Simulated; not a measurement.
**Cr (Chromium): parallel and opposed starts**

Does Cr (Chromium) prefer parallel or opposed moments?

Calculated with an electronic-structure code; PBEsol; plane-wave spin-polarised DFT, collinear, default PAW files, self-consistent single point.

Report form: the programs' logs are mostly left out.

### 1. Starting point

It takes space group Im-3m (No. 229, cubic). Conventional cell: a = 2.884 Å, b = 2.884 Å, c = 2.884 Å, α = 90.00°, β = 90.00°, γ = 90.00°. Cr has 8 Cr at 2.50 Å nearest.

As a file:

```cif
data_structure
_symmetry_space_group_name_H-M 'P 1'
_symmetry_Int_Tables_number 1
_cell_length_a 2.4975
_cell_length_b 2.4975
_cell_length_c 2.4975
_cell_angle_alpha 109.471
_cell_angle_beta 109.471
_cell_angle_gamma 109.471
_cell_volume 11.99
loop_
_atom_site_label
_atom_site_type_symbol
_atom_site_fract_x
_atom_site_fract_y
_atom_site_fract_z
_atom_site_occupancy
Cr1 Cr 0.00000 0.00000 0.00000 1
```

### 2. Order 1, typed as ferro +

A self-consistent run from these starting moments shows which magnetic state they lead to.

All moments start parallel, the simplest order.

File input.yaml:

```yaml
crystal:
  lattice:
    - [-1.44195, 1.44195, 1.44195]
    - [1.44195, -1.44195, 1.44195]
    - [1.44195, 1.44195, -1.44195]
  atoms:
    - { symbol: Cr, position: [0.0, 0.0, 0.0], spin: 2.5 }
magnetization:
  spin_polarized: true
kpoints:
  mp_grid: { grid: [18, 18, 18] }
hamiltonian:
  xc: pbesol
scf:
  occupations: { method: fermi_dirac, width: 0.1 }
  lower_state_search: "off"
checkpoint:
  write: ground.run
  compress: false
  write_wavefunctions: false
  write_every: 100000
output:
  write_density: true
  write_potential: true
  elf: true
  volumetric_format: npy
```

On the command line:

```bash
$ dft run input.yaml --threads 2 --pin off --max-ram 5120MiB --backend cpu --events-out ev --progress --plain --runs-dir out
```

The job ended after 3.5 s (2 threads of Arm Neoverse V2, shared host; peak memory 0.29 GiB; 6.2 s of CPU time).

The site moment vanishes on all atoms.

The run ends non-magnetic by the rule used here (no moment over 0.15 μB; the largest is 0.000).

Valence density in the ac plane of the conventional cell at fractional y = 0.000, with atoms of Cr within 0.2 Å of it. It is the smooth field of the valence electrons, not physical close to the nuclei.

Values in e/Å³, 14 rows by 14 columns, each cell a mean:
```
18 14  7  3  1  0  0  0  0  0  1  3  9 15
10  8  4  2  1  0  0  0  0  0  1  2  5  9
 4  3  2  1  0  0  0  0  0  0  0  1  2  3
 1  1  1  0  0  0  0  0  0  0  0  0  1  1
 0  0  0  0  0  0  0  0  0  0  0  0  0  0
 0  0  0  0  0  0  0  0  0  0  0  0  0  0
 0  0  0  0  0  0  0  0  0  0  0  0  0  0
 0  0  0  0  0  0  0  0  0  0  0  0  0  0
 0  0  0  0  0  0  0  0  0  0  0  0  0  0
 1  1  1  0  0  0  0  0  0  0  0  0  1  1
 3  2  1  1  0  0  0  0  0  0  0  1  2  3
 9  7  4  1  1  0  0  0  0  0  1  2  4  7
16 13  7  2  1  0  0  0  0  0  1  3  8 14
21 16  9  3  1  0  0  0  0  0  1  4 10 18
```
Columns run along a (2.9 Å), rows up along c (2.9 Å), edges of the conventional cell, whose origin can differ from the input's. Atoms in or near the plane, at fractional coordinates: Cr at (0.00, 0.00).

ELF in the ac plane of the conventional cell at fractional y = 0.000, with atoms of Cr within 0.2 Å of it. It is the smooth field of the valence electrons, not physical close to the nuclei.

Values, 14 rows by 14 columns, each cell a mean:
```
0.91 0.87 0.73 0.43 0.18 0.17 0.31 0.39 0.28 0.15 0.22 0.51 0.77 0.88
0.80 0.75 0.61 0.35 0.19 0.22 0.36 0.43 0.33 0.20 0.19 0.40 0.64 0.77
0.55 0.50 0.39 0.24 0.21 0.30 0.42 0.47 0.40 0.27 0.19 0.26 0.40 0.51
0.22 0.22 0.20 0.21 0.28 0.38 0.45 0.48 0.44 0.37 0.25 0.19 0.19 0.22
0.14 0.17 0.21 0.30 0.38 0.43 0.45 0.45 0.45 0.43 0.37 0.27 0.20 0.15
0.25 0.29 0.34 0.41 0.44 0.45 0.43 0.41 0.43 0.45 0.44 0.40 0.33 0.28
0.37 0.39 0.44 0.47 0.47 0.44 0.41 0.39 0.41 0.45 0.48 0.47 0.43 0.39
0.29 0.32 0.38 0.43 0.46 0.45 0.42 0.41 0.43 0.45 0.45 0.42 0.36 0.31
0.15 0.18 0.23 0.32 0.40 0.44 0.45 0.44 0.45 0.43 0.38 0.30 0.22 0.17
0.18 0.17 0.17 0.21 0.31 0.40 0.46 0.47 0.44 0.38 0.28 0.21 0.19 0.18
0.46 0.41 0.31 0.21 0.21 0.32 0.43 0.47 0.41 0.30 0.21 0.24 0.35 0.43
0.77 0.72 0.57 0.31 0.17 0.23 0.38 0.44 0.34 0.21 0.20 0.39 0.61 0.73
0.90 0.85 0.72 0.41 0.17 0.18 0.32 0.39 0.29 0.17 0.22 0.50 0.75 0.87
0.94 0.90 0.77 0.46 0.18 0.15 0.29 0.37 0.25 0.14 0.22 0.55 0.80 0.91
```
Columns run along a (2.9 Å), rows up along c (2.9 Å), edges of the conventional cell, whose origin can differ from the input's. Atoms in or near the plane, at fractional coordinates: Cr at (0.00, 0.00).

### 3. Order 2, typed as antiferro q=(1/2,1/2,1/2) +−

Wavevectors q are in fractions of the reciprocal vectors of the first cell as typed.

Now an order with opposed moments, at the same cutoff and smearing.

The cell is doubled to 2 atoms to hold this order.

input.yaml, the sections that differ from step 2:

```yaml
crystal:
  lattice:
    - [-2.8839, 2.8839, 2.8839]
    - [0.0, 0.0, 2.8839]
    - [0.0, 2.8839, 0.0]
  atoms:
    - { symbol: Cr, position: [0.0, 0.0, 0.0], spin: 2.5 }
    - { symbol: Cr, position: [0.5, 0.0, 0.0], spin: -2.5 }
kpoints:
  mp_grid: { grid: [9, 18, 18] }
# magnetization, hamiltonian, scf, checkpoint: as in step 2
# output: removed
```

It took 2.5 s on 2 threads; peak memory 0.33 GiB; 4.8 s of CPU time.

Site moment by atom:

```
atom  site moment (μB)
 Cr1             0.939
 Cr2            -0.939
```

The run ends antiferromagnetic, with moments up to 0.939 μB, 9.32 meV an atom below the first run in free energy.

### 4. Order 3, typed as antiferro q=(0,0,1/2) +−

The density is converged from the given moments; the state reached depends on that start.

This order needs a doubled cell of 2 atoms.

This run holds the same structure in another cell (a 4.995 → 2.498 Å, b 2.884 → 2.498 Å, c 2.884 → 4.995 Å, α 90.0 → 109.5°, β 54.7 → 109.5°, γ 54.7 → 109.5°).

input.yaml, the sections that differ from step 3:

```yaml
crystal:
  lattice:
    - [-1.44195, 1.44195, 1.44195]
    - [1.44195, -1.44195, 1.44195]
    - [2.8839, 2.8839, -2.8839]
  atoms:
    - { symbol: Cr, position: [0.0, 0.0, 0.0], spin: 2.5 }
    - { symbol: Cr, position: [0.0, 0.0, 0.5], spin: -2.5 }
kpoints:
  mp_grid: { grid: [18, 18, 9] }
# magnetization, hamiltonian, scf, checkpoint: as in step 3
```

The job ended after 11 s (2 threads; peak memory 0.52 GiB; 21 s of CPU time).

The site moment vanishes on all atoms.

The run ends non-magnetic by the rule used here (no moment over 0.15 μB; the largest is 0.000).

### 5. The states side by side

Lowest of the starts tried; no proof of the ground state; «order kept» is no where a typed moment turned over or fell under 0.15 μB. Ranking, by row:

```
                 typed order        final state  order kept  energy over the lowest (meV an atom)  energy (meV a magnetic atom)  largest moment (μB)  net moment (μB a cell)  atoms
antiferro q=(1/2,1/2,1/2) +-  antiferromagnetic         yes                                     0                             0                0.939                       0      2
    antiferro q=(0,0,1/2) +-       non-magnetic          no                                 9.323                         9.323                    0                       0      2
                     ferro +       non-magnetic          no                                 9.323                         9.323                    0                       0      1
```

### 6. Results

| Item | Value |
| --- | --- |
| lowest state found | antiferromagnetic (typed antiferro q=(1/2,1/2,1/2) +−) |
| largest site moment in that state | 0.939 μB |
| net moment a cell in that state | 0 μB |
| next state | non-magnetic, 9.32 meV a magnetic atom higher |

What this shows: Of the runs that finished, the antiferromagnetic state from the start «antiferro q=(1/2,1/2,1/2) +−» lies lowest, with moments up to 0.939 μB, 9.3 meV a magnetic atom below the next, a non-magnetic state. That difference is the free energy gained by forming the moments at this smearing; at zero width it is larger. 2 of 3 starts lost or turned typed moments, so their energies belong to the state reached, not the one typed. These are free energies at a smearing of 0.1 eV.

Caveats: Only free energies at a smearing of 0.1 eV are compared; with states at the Fermi level the differences shift at zero width. Only the starts of this study were tried; further patterns, canted and longer-period orders are not in the ranking. The cell is a database entry; whether it is the phase that this substance takes at low temperature was not checked, so the results belong to this structure alone. The program's own search for lower states was off in the run that this rests on.

[Logs and program files are shortened in this print: banners, set-up blocks, solver, clock and traceback lines can be left out without a mark of their own.]

[Logs are printed without paths, hosts, clocks, repeated set-up lines and the standing remarks that a program may print on its own settings, such as how far it seeks lower states.]

[Hosts, paths, dates, database ids (printed as entryN), source tags and the programs' standing remarks are cut or masked in the printed files.]

[Where a cell is said to come from a database of computed structures, the database is the Materials Project.]
